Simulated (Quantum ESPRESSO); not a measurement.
## Energy-loss spectra of AlAs at finite momentum

What would EELS show for AlAs at finite q?

Method: DFT, PBE, plane waves with norm-conserving potentials (PseudoDojo), scalar-relativistic, Liouville-Lanczos linear response at finite momentum transfer, in Quantum ESPRESSO 7.5.

### Step 1. The structure

It takes space group F-43m (No. 216, cubic). Conventional cell: a = 5.661 Å, b = 5.661 Å, c = 5.661 Å, α = 90.00°, β = 90.00°, γ = 90.00°. Nearest to As lie 4 Al at 2.45 Å. Nearest to Al lie 4 As at 2.45 Å. Farther neighbours are not listed.

### Step 2. Ground state

The self-consistent density comes first; it also tells whether there is a gap, which decides the occupations and the need for a Drude term.

This step: DFT, PBE, plane waves with norm-conserving potentials (PseudoDojo), scalar-relativistic, ground state (Quantum ESPRESSO 7.5).

scf.in

```
&control
  calculation = 'scf'
  prefix = 'x'
  outdir = './tmp'
  pseudo_dir = './'
  verbosity = 'high'
/
&system
  ibrav = 0
  nat = 2
  ntyp = 2
  ecutwfc = 70
  occupations = 'smearing'
  smearing = 'fd'
  degauss = 0.003675
  nbnd = 13
/
&electrons
  conv_thr = 1e-09
  electron_maxstep = 100
/
ATOMIC_SPECIES
  As 1.0 As.upf
  Al 1.0 Al.upf
CELL_PARAMETERS angstrom
  0.000000000000 2.830400000000 2.830400000000
  2.830400000000 0.000000000000 2.830400000000
  2.830400000000 2.830400000000 0.000000000000
ATOMIC_POSITIONS crystal
  As 0.750000000000 0.750000000000 0.750000000000
  Al 0.000000000000 0.000000000000 0.000000000000
K_POINTS automatic
  7 7 7 0 0 0
```

The run is started by

```sh
$ mpirun -n 4 pw.x -nk 4 -in scf.in
```

What it wrote:

```text
for quantum simulation of materials; please cite

     using ibrav=0 with symmetry is DISCOURAGED, use correct ibrav instead

     G-vector sticks info
     --------------------
     sticks:   dense  smooth     PW     G-vecs:    dense   smooth      PW
     Sum        1111    1111    313                24213    24213    3839

     Using Slab Decomposition

     bravais-lattice index     =            0
     lattice parameter (alat)  =       7.5642  a.u.
[...]
hartree contribution      =      74.89470027 Ry
     xc contribution           =     -49.70213303 Ry
     ewald contribution        =    -107.03872604 Ry

     convergence has been achieved in   8 iterations

     XML data file, charge density, pseudopotentials, collected wavefunctions

                                        0.00s GPU  (     172 calls)

=------------------------------------------------------------------------------=
   JOB DONE.
=------------------------------------------------------------------------------=
[key lines of the parts left out:]
!    total energy              =    -216.83160292 Ry
the Fermi energy is     7.2625 ev
```

Elapsed: 4.1 s, on 4 MPI ranks of Arm Neoverse V2, shared host; peak memory 0.07 GiB.

Read-outs, printed or worked out from the files:

```
total energy           : -216.8 Ry
gap on the k-mesh      : 1.550 eV
direct gap on the mesh : 2.045 eV
```

There is a gap, 1.55 eV on this mesh (points off the mesh can give less).

### Step 3. Ground state with the final occupations

The ground state once more, with the occupations that the first run showed to fit.

Changes to scf.in since step 2:

```diff
@@ -12,6 +12,3 @@
   ecutwfc = 70
-  occupations = 'smearing'
-  smearing = 'fd'
-  degauss = 0.003675
-  nbnd = 13
+  occupations = 'fixed'
 /
```

The run is started by

```sh
$ mpirun -n 4 pw.x -nk 4 -in scf.in
```

What it wrote:

```text
[banner, memory and clock lines left out]

     using ibrav=0 with symmetry is DISCOURAGED, use correct ibrav instead

     G-vector sticks info

     bravais-lattice index     =            0
     lattice parameter (alat)  =       7.5642  a.u.
     unit-cell volume          =     306.0343 (a.u.)^3
     number of atoms/cell      =            2
     number of atomic types    =            2
     number of electrons       =        18.00
     number of Kohn-Sham states=            9
[...]
!    total energy              =    -216.83160292 Ry
     estimated scf accuracy    <          2.0E-10 Ry

     The total energy is the sum of the following terms:
     one-electron contribution =    -134.98558943 Ry
     hartree contribution      =      74.89485001 Ry
     xc contribution           =     -49.70213746 Ry
     ewald contribution        =    -107.03872604 Ry

     convergence has been achieved in   8 iterations

     XML data file, charge density, pseudopotentials, collected wavefunctions

                                        0.00s GPU  (     184 calls)
```

Run time: 3.4 s. Hardware: 4 MPI ranks; peak memory 0.07 GiB.

### Step 4. Loss function, TDDFT

At finite momentum transfer the loss function −Im 1/ε shows plasmons and single-particle transitions.

This step: DFT, PBE, plane waves with norm-conserving potentials (PseudoDojo), scalar-relativistic, Liouville-Lanczos linear response at finite momentum transfer (Quantum ESPRESSO 7.5).

eels.in

```
&lr_input
  prefix = 'x'
  outdir = './tmp'
  restart = .false.
/
&lr_control
  calculator = 'lanczos'
  itermax = 300
  q1 = 0.19112
  q2 = 0.0
  q3 = 0.0
  approximation = 'TDDFT'
  pseudo_hermitian = .true.
/
```

spectrum.in

```
&lr_input
  prefix = 'x'
  outdir = './tmp'
  eels = .true.
  itermax0 = 300
  itermax = 20000
  extrapolation = 'osc'
  epsil = 0.02205
  units = 1
  start = 0.0
  end = 40
  increment = 0.08
/
```

The run is started by

```sh
$ mpirun -n 4 turbo_eels.x -nk 4 -in eels.in
$ turbo_spectrum.x -in spectrum.in
```

What it wrote:

```text
[banner, memory and clock lines left out]

     IMPORTANT: XC functional enforced from input :
     Exchange-correlation= PBE
                           (   1   4   3   4   0   0   0)
     Any further DFT definition will be discarded

     G-vector sticks info

     I. Timrov, N. Vast, R. Gebauer, and S. Baroni,
     Electron energy loss and inelastic x-ray scattering cross sections
     from time-dependent density-functional perturbation theory
     Phys. Rev. B 88, 064301 (2013); ibid. 91, 139901 (2015).

     I. Timrov, N. Vast, R. Gebauer, and S. Baroni,
     to time-dependent density-functional perturbation theory
     Comp. Phys. Commun. 196, 460 (2015).

     O. Motornyi, N. Vast, I. Timrov, O. Baseggio, S. Baroni, and A. Dal Corso
     Electron energy loss spectroscopy of bulk gold with ultrasoft
     pseudopotentials and the Liouville-Lanczos method
     Phys. Rev. B  102, 035156 (2020).

     Using the TDDFT approximation

     Transferred momentum: q = (   0.19112   0.00000   0.00000  ) in units 2*pi/a

     G-vector sticks info

     bravais-lattice index     =            0
     lattice parameter (alat)  =       7.5642  a.u.
     unit-cell volume          =     306.0343 (a.u.)^3
     number of atoms/cell      =            2
     number of atomic types    =            2
     number of electrons       =        18.00
     number of Kohn-Sham states=            9
     kinetic-energy cutoff     =      70.0000  Ry
     charge density cutoff     =     280.0000  Ry
     Exchange-correlation= PBE
                           (   1   4   3   4   0   0   0)

     celldm(1)=   7.564177  celldm(2)=   0.000000  celldm(3)=   0.000000
     celldm(4)=   0.000000  celldm(5)=   0.000000  celldm(6)=   0.000000

     crystal axes: (cart. coord. in units of alat)
               a(1) = (   0.000000   0.707107   0.707107 )
               a(2) = (   0.707107   0.000000   0.707107 )
               a(3) = (   0.707107   0.707107   0.000000 )

     reciprocal axes: (cart. coord. in units 2 pi/alat)
               b(1) = ( -0.707107  0.707107  0.707107 )
               b(2) = (  0.707107 -0.707107  0.707107 )
               b(3) = (  0.707107  0.707107 -0.707107 )

     ./As.upf
     Pseudo is Norm-conserving + core correction, Zval = 15.0
     Generated using ONCVPSP code by D. R. Hamann
     Using radial grid of 1358 points,  6 beta functions with:
                l(1) =   0
                l(2) =   0
                l(3) =   1
                l(4) =   1
                l(5) =   2
                l(6) =   2

     ./Al.upf
     Pseudo is Norm-conserving + core correction, Zval =  3.0
     Generated using ONCVPSP code by D. R. Hamann
     Using radial grid of 1876 points,  6 beta functions with:
                l(1) =   0
                l(2) =   0
                l(3) =   1
                l(4) =   1
                l(5) =   2
                l(6) =   2

     atomic species   valence    mass     pseudopotential
     As               15.00     1.00000     As( 1.00)
     Al                3.00     1.00000     Al( 1.00)

     24 Sym. Ops. (no inversion) found

   Cartesian axes

     site n.     atom                  positions (alat units)
         1        As     tau(   1) = (   1.0606602   1.0606602   1.0606602  )
         2        Al     tau(   2) = (   0.0000000   0.0000000   0.0000000  )

     number of k points=   224

     Number of k-points >= 100: set verbosity='high' to print them.

     Dense  grid:    24213 G-vectors     FFT dimensions: (  45,  45,  45)

     The potential is recalculated from file :

     Starting wfcs are   13 atomic wfcs

     Band Structure Calculation
     Davidson diagonalization with overlap

     ethr =  1.00E-11,  avg # of iterations = 13.7

     End of band structure calculation

     Number of k-points >= 100: set verbosity='high' to print the bands.

     highest occupied level (ev):     6.5020

     XML data file, pseudopotentials, collected wavefunctions

     bravais-lattice index     =            0
     lattice parameter (a_0)   =       7.5642  a.u.
     unit-cell volume          =     306.0343 (a.u.)^3
     number of atoms/cell      =            2
     number of atomic types    =            2
     kinetic-energy cut-off    =      70.0000  Ry
     charge density cut-off    =     280.0000  Ry
     Exchange-correlation= PBE
                           (   1   4   3   4   0   0   0)

     celldm(1)=    7.56418  celldm(2)=    0.00000  celldm(3)=    0.00000
     celldm(4)=    0.00000  celldm(5)=    0.00000  celldm(6)=    0.00000

     crystal axes: (cart. coord. in units of a_0)
               a(1) = (  0.0000  0.7071  0.7071 )
               a(2) = (  0.7071  0.0000  0.7071 )
               a(3) = (  0.7071  0.7071  0.0000 )

     reciprocal axes: (cart. coord. in units 2 pi/a_0)
               b(1) = ( -0.7071  0.7071  0.7071 )
               b(2) = (  0.7071 -0.7071  0.7071 )
               b(3) = (  0.7071  0.7071 -0.7071 )

     Atoms inside the unit cell:

   Cartesian axes

     site n.  atom      mass           positions (a_0 units)
        1     As      1.0000   tau( 1) = (    1.06066    1.06066    1.06066  )
        2     Al      1.0000   tau( 2) = (    0.00000    0.00000    0.00000  )

      4 Sym.Ops. (no q -> -q+G )

                                    s                        frac. trans.

      isym =  1     identity

 cryst.   s( 1) = (     1          0          0      )
                  (     0          1          0      )
                  (     0          0          1      )

 cart.    s( 1) = (  1.0000000 -0.0000000  0.0000000 )
                  ( -0.0000000  1.0000000  0.0000000 )
                  ( -0.0000000  0.0000000  1.0000000 )

 cryst.   s( 2) = (    -1          0          0      )
                  (    -1          0          1      )
                  (    -1          1          0      )

 cart.    s( 2) = (  1.0000000  0.0000000 -0.0000000 )
                  ( -0.0000000 -1.0000000 -0.0000000 )
                  ( -0.0000000 -0.0000000 -1.0000000 )

 cryst.   s( 3) = (    -1          0          0      )
                  (    -1          1          0      )
                  (    -1          0          1      )

 cart.    s( 3) = (  1.0000000 -0.0000000  0.0000000 )
                  ( -0.0000000 -0.0000000 -1.0000000 )
                  ( -0.0000000 -1.0000000 -0.0000000 )

 cryst.   s( 4) = (     1          0          0      )
                  (     0          0          1      )
                  (     0          1          0      )

 cart.    s( 4) = (  1.0000000  0.0000000 -0.0000000 )
                  ( -0.0000000  0.0000000  1.0000000 )
                  ( -0.0000000  1.0000000  0.0000000 )

     G cutoff =  405.8090  (  24213 G-vectors)     FFT grid: ( 45, 45, 45)
     number of k points=   224
                       cart. coord. in units 2pi/a_0
        k(    1) = (   0.0000000   0.0000000   0.0000000), wk =   0.0058309
        k(    2) = (   0.1911200   0.0000000   0.0000000), wk =   0.0000000
        k(    3) = (   0.1010153   0.1010153  -0.1010153), wk =   0.0116618
        k(    4) = (   0.2921353   0.1010153  -0.1010153), wk =   0.0000000
        k(    5) = (   0.2020305   0.2020305  -0.2020305), wk =   0.0116618
        k(    6) = (   0.3931505   0.2020305  -0.2020305), wk =   0.0000000
        k(    7) = (   0.3030458   0.3030458  -0.3030458), wk =   0.0116618
        k(    8) = (   0.4941658   0.3030458  -0.3030458), wk =   0.0000000
        k(    9) = (   0.2020305  -0.0000000   0.0000000), wk =   0.0058309
        k(   10) = (   0.3931505  -0.0000000   0.0000000), wk =   0.0000000
        k(   11) = (   0.3030458   0.1010153  -0.1010153), wk =   0.0116618
        k(   12) = (   0.4941658   0.1010153  -0.1010153), wk =   0.0000000
        k(   13) = (   0.4040610   0.2020305  -0.2020305), wk =   0.0116618
        k(   14) = (   0.5951810   0.2020305  -0.2020305), wk =   0.0000000
        k(   15) = (  -0.2020305  -0.4040610   0.4040610), wk =   0.0116618
        k(   16) = (  -0.0109105  -0.4040610   0.4040610), wk =   0.0000000
[...]
k(  217) = (   0.4040610   0.6060915  -0.0000000), wk =   0.0233236
        k(  218) = (   0.5951810   0.6060915  -0.0000000), wk =   0.0000000
        k(  219) = (   0.6060915   0.0000000  -0.4040610), wk =   0.0233236
        k(  220) = (   0.7972115   0.0000000  -0.4040610), wk =   0.0000000
        k(  221) = (  -0.6060915  -0.0000000  -0.4040610), wk =   0.0233236
        k(  222) = (  -0.4149715  -0.0000000  -0.4040610), wk =   0.0000000
        k(  223) = (  -0.0000000  -0.4040610  -0.6060915), wk =   0.0233236
        k(  224) = (   0.1911200  -0.4040610  -0.6060915), wk =   0.0000000

     ./As.upf
     Pseudo is Norm-conserving + core correction, Zval = 15.0
     Generated using ONCVPSP code by D. R. Hamann
     Using radial grid of 1358 points,  6 beta functions with:
                l(1) =   0
                l(2) =   0
                l(3) =   1
                l(4) =   1
                l(5) =   2
                l(6) =   2

     ./Al.upf
     Pseudo is Norm-conserving + core correction, Zval =  3.0
     Generated using ONCVPSP code by D. R. Hamann
     Using radial grid of 1876 points,  6 beta functions with:
                l(1) =   0
                l(2) =   0
                l(3) =   1
                l(4) =   1
                l(5) =   2
                l(6) =   2

     LANCZOS LINEAR-RESPONSE SPECTRUM CALCULATION

     Using the pseudo-Hermitian Lanczos algorithm

     Number of Lanczos iterations =    300

     Lanczos iteration:      1
     alpha(00000001)=  0.000000
     beta (00000001)=  0.722208
     gamma(00000001)=  0.722208
     z1=       1  0.000000000000000E+00  0.000000000000000E+00

     Lanczos iteration:      2
     alpha(00000002)=  0.000000
     beta (00000002)= 22.496897
     gamma(00000002)= 22.496897
     z1=       1  0.321025514514424E-01 -0.247629399705789E-17

     Lanczos iteration:      3
     alpha(00000003)=  0.000000
     beta (00000003)= 26.924378
     gamma(00000003)= 26.924378
     z1=       1  0.000000000000000E+00  0.000000000000000E+00

     Lanczos iteration:      4
     alpha(00000004)=  0.000000
     beta (00000004)= 33.681905
     gamma(00000004)= 33.681905
     z1=       1 -0.256618864642409E-01 -0.111886745204199E-14

     Lanczos iteration:      5
     alpha(00000005)=  0.000000
     beta (00000005)= 39.320784
     gamma(00000005)= 39.320784
     z1=       1  0.000000000000000E+00  0.000000000000000E+00

     Lanczos iteration:      6
     alpha(00000006)=  0.000000
     beta (00000006)= 39.353899
     gamma(00000006)= 39.353899
     z1=       1  0.256402925907827E-01  0.198609205485857E-14

     Lanczos iteration:      7
     alpha(00000007)=  0.000000
     beta (00000007)= 38.169691
     gamma(00000007)= 38.169691
     z1=       1  0.000000000000000E+00  0.000000000000000E+00

     Lanczos iteration:      8
     alpha(00000008)=  0.000000
     beta (00000008)= 33.533353
     gamma(00000008)= 33.533353
     z1=       1 -0.291853324156963E-01 -0.313687092993750E-14

     Lanczos iteration:      9
     alpha(00000009)=  0.000000
     beta (00000009)= 35.458897
     gamma(00000009)= 35.458897
     z1=       1  0.000000000000000E+00  0.000000000000000E+00

     Lanczos iteration:     10
     alpha(00000010)=  0.000000
     beta (00000010)= 32.972428
     gamma(00000010)= 32.972428
     z1=       1  0.313862143956071E-01  0.389365981404922E-14

[... 280 further cycles ...]
     Lanczos iteration:    291
     alpha(00000291)=  0.000000
     beta (00000291)= 35.717141
     gamma(00000291)= 35.717141
     z1=       1  0.000000000000000E+00  0.000000000000000E+00

     Lanczos iteration:    292
     alpha(00000292)=  0.000000
     beta (00000292)= 36.405303
     gamma(00000292)= 36.405303
     z1=       1 -0.420686905849148E-02 -0.491806633056715E-13

     Lanczos iteration:    293
     alpha(00000293)=  0.000000
     beta (00000293)= 35.757638
     gamma(00000293)= 35.757638
     z1=       1  0.000000000000000E+00  0.000000000000000E+00

     Lanczos iteration:    294
     alpha(00000294)=  0.000000
     beta (00000294)= 36.097743
     gamma(00000294)= 36.097743
     z1=       1  0.416723285252980E-02  0.512542389240656E-13

     Lanczos iteration:    295
     alpha(00000295)=  0.000000
     beta (00000295)= 35.900351
     gamma(00000295)= 35.900351
     z1=       1  0.000000000000000E+00  0.000000000000000E+00

     Lanczos iteration:    296
     alpha(00000296)=  0.000000
     beta (00000296)= 36.119549
     gamma(00000296)= 36.119549
     z1=       1 -0.414194335373368E-02 -0.534308332306036E-13

     Lanczos iteration:    297
     alpha(00000297)=  0.000000
     beta (00000297)= 35.779224
     gamma(00000297)= 35.779224
     z1=       1  0.000000000000000E+00  0.000000000000000E+00

     Lanczos iteration:    298
     alpha(00000298)=  0.000000
     beta (00000298)= 36.281082
     gamma(00000298)= 36.281082
     z1=       1  0.408464999857199E-02  0.551459703402246E-13

     Lanczos iteration:    299
     alpha(00000299)=  0.000000
     beta (00000299)= 35.896045
     gamma(00000299)= 35.896045
     z1=       1  0.000000000000000E+00  0.000000000000000E+00

     Lanczos iteration:    300
     alpha(00000300)=  0.000000
     beta (00000300)= 36.215254
     gamma(00000300)= 36.215254
     z1=       1 -0.404864712348766E-02 -0.571103977165519E-13
     End of Lanczos iterations

     Finished linear response calculation...

                                        0.00s GPU  (     150 calls)
                                        0.00s GPU  (    4200 calls)

     US routines

     EELS routines
                                        0.00s GPU  (     150 calls)
```

It took 3.9 min on 4 MPI ranks; peak memory 0.2 GiB.

This step gave:

```
f-sum rule violated by                                    : 61.66 %
centre of weight of the strongest loss peak in the window : 15.87 eV
```

(Continued in part 2 of 2.)

[Machine, clock, banner and «Message from routine» lines are left out of the logs.]

[Logs are printed without paths, hosts, clocks, repeated set-up lines and the standing remarks that a program may print on its own settings, such as how far it seeks lower states.]

[Hosts, paths, dates, database ids (printed as entryN), source tags and the programs' standing remarks are cut or masked in the printed files.]
